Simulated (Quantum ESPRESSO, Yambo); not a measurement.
Related calculations, starting from GaN (F-43m).

It takes space group F-43m (No. 216, cubic). Conventional cell: a = 4.507 Å, b = 4.507 Å, c = 4.507 Å, α = 90.00°, β = 90.00°, γ = 90.00°. Nearest to Ga lie 4 N at 1.95 Å. N has 4 Ga at 1.95 Å nearest. Farther neighbours and most contacts between anions are not listed.

```cif
data_structure
_symmetry_space_group_name_H-M 'P 1'
_symmetry_Int_Tables_number 1
_cell_length_a 3.1869
_cell_length_b 3.1869
_cell_length_c 3.1869
_cell_angle_alpha 60.000
_cell_angle_beta 60.000
_cell_angle_gamma 60.000
_cell_volume 22.89
loop_
_atom_site_label
_atom_site_type_symbol
_atom_site_fract_x
_atom_site_fract_y
_atom_site_fract_z
_atom_site_occupancy
Ga1 Ga 0.00000 0.00000 0.00000 1
N2 N 0.75000 0.75000 0.75000 1
```

The cell and positions are those that the Materials Project relaxed with its own functionals (PBE, PBE+U or r2SCAN), kept fixed. This is not the form that GaN usually takes at ambient conditions.

G0W0 on PBE (4×4×4 mesh, Godby-Needs plasmon pole) with the bands raised and the other setting held. Program: Yambo 5.3.0.

```
                             run  1000 / bands  G0W0 gap (eV)
283 bands, screening to 210.9 eV         3.534          2.600
206 bands, screening to 210.9 eV         4.854          2.584
138 bands, screening to 210.9 eV         7.246          2.570
 46 bands, screening to 210.9 eV         21.74          2.520
 28 bands, screening to 210.9 eV         35.71          2.556
```

**Question.** Fit the values against 1000 / bands by a straight line and predict the withheld run, 81 bands, screening to 210.9 eV (1000 / bands = 12.35). How good is the prediction?

Least squares: the means are x = 14.62 and y = 2.566 eV; Σ(x − x̄)(y − ȳ) = -1.129 and Σ(x − x̄)² = 768.3, so the slope is -0.00147.

G0W0: 2.587 −0.00147 x eV, with an r.m.s. residual of 0.020 eV. It predicts 2.569 eV; the run gave 2.541 eV, a miss of −0.028 eV, 35 % of the range of the series. The form is too simple for this series: the cheapest rung is not yet where the law holds.

With all rows in place the slope between neighbours lies between -0.01228 and +0.002557, so the series is no line and its intercept is not to be trusted.

Bands and cutoff are coupled, so one setting never gives the basis limit.

Limits: not at the basis limit; no spin-orbit coupling; coarse k mesh.

Measured cost of this study's runs, whether or not they are used above (PBE, GaN, 2 atoms, cutoff 104 Ry), all on 4 MPI ranks of Arm Neoverse V1, shared host:

| program | run | k-mesh | bands | wall time |
| --- | --- | --- | --- | --- |
| Quantum ESPRESSO's pw.x | SCF | 8×8×8 | – | 7.4 s |
| Quantum ESPRESSO's pw.x | states at fixed density | 4×4×4 | 283 | 19 s |

Each time is that of one step. Some steps read the files of earlier runs, which need not all be listed here.

[Paths, hosts, dates, memory and timing lines, banners, echoed tables and standing remarks are left out of the program output.]

[Logs are printed without paths, hosts, clocks, repeated set-up lines and the standing remarks that a program may print on its own settings, such as how far it seeks lower states.]

[Runs of the session that timed out or met a known fault of the program may be left out.]

[Hosts, paths, dates, database ids (printed as entryN), source tags and the programs' standing remarks are cut or masked in the printed files.]

[This study's Quantum ESPRESSO runs used version 7.5.]
